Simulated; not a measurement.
Related calculations, starting from NaSrYWO6 (F-43m).

It takes space group F-43m (No. 216, cubic). The conventional cell has a = 8.344 Å, b = 8.344 Å, c = 8.344 Å, α = 90.00°, β = 90.00°, γ = 90.00°. Na has 12 O at 2.95 Å nearest. Nearest to Sr lie 12 O at 2.95 Å. Y has 6 O at 2.23 Å nearest. Nearest to W lie 6 O at 1.95 Å. O has 1 W at 1.95 Å and 1 Y at 2.23 Å and 2 Sr at 2.95 Å and 2 Na at 2.95 Å nearest. Farther neighbours and most contacts between anions are not listed.

```
Na Sr Y W O
1.0
     0.00000    4.17202    4.17202
     4.17202    0.00000    4.17202
     4.17202    4.17202    0.00000
Na Sr Y W O
1 1 1 1 6
Direct
  0.25000 0.25000 0.25000
  0.75000 0.75000 0.75000
  0.50000 0.50000 0.50000
  0.00000 0.00000 0.00000
  0.76667 0.23333 0.23333
  0.23333 0.76667 0.76667
  0.76667 0.76667 0.23333
  0.23333 0.23333 0.76667
  0.23333 0.76667 0.23333
  0.76667 0.23333 0.76667
```

The cell and positions are those that the Materials Project relaxed with its own functionals (PBE, PBE+U or r2SCAN), kept fixed. Spin-orbit coupling is left out unless a run names it.

Gaps on one mesh (4×4×4 mesh, 605 empty bands, screening to 150 eV, PAW set soft_1 files) as the start is changed. Program: an electronic-structure code.

```csv
run,U (eV),start gap (eV),G0W0 gap (eV)
PBE,0,2.453,3.775
"PBE+U(Y-d,6)",6,2.816,4.051
"PBE+U(Y-d,10)",10,3.015,4.294
```

**Question.** Fit the last column against U by a straight line and predict the withheld run, PBE+U(Y-d,8) (U = 8). How good is the prediction?

Least squares: the means are x = 5.333 and y = 4.040 eV; Σ(x − x̄)(y − ȳ) = 2.606 and Σ(x − x̄)² = 50.67, so the slope is 0.05144.

G0W0: 3.766 +0.0514 x eV, with an r.m.s. residual of 0.016 eV. It predicts 4.177 eV; the run gave 4.171 eV, a miss of −0.006 eV, 1 % of the range of the series. The prediction is good.

The start's gap rises by 0.06 eV per unit and the G0W0 gap by 0.05 eV, 91 % of it: G0W0 removes part of the dependence on its start, not all.

Limits: not at the basis limit; no spin-orbit coupling.

Measured cost of this study's runs, whether or not they are used above (G0W0, NaSrYWO6, 10 atoms, k-mesh 4×4×4, cutoff 420 eV, 605 empty bands, screening cutoff 150 eV, contour deformation), all on 1 × NVIDIA H100 80GB HBM3 (shared by up to 6 runs) with 2 threads of AMD EPYC 7R13 (Zen 3), shared host:

| level | runs | wall time |
| --- | --- | --- |
| PBE | 1 | 21 s |
| PBE+U | 3 | 32 to 41 s each |

[Paths, hosts, dates, memory and timing lines, banners, echoed tables and standing remarks are left out of the program output.]

[Logs are printed without paths, hosts, clocks, repeated set-up lines and the standing remarks that a program may print on its own settings, such as how far it seeks lower states.]

[Runs of the session that timed out or met a known fault of the program may be left out.]

[Cells called generated may have been cut or substituted from an entry of the Crystallography Open Database or the Materials Project.]

[Hosts, paths, dates, database ids (printed as entryN), source tags and the programs' standing remarks are cut or masked in the printed files.]
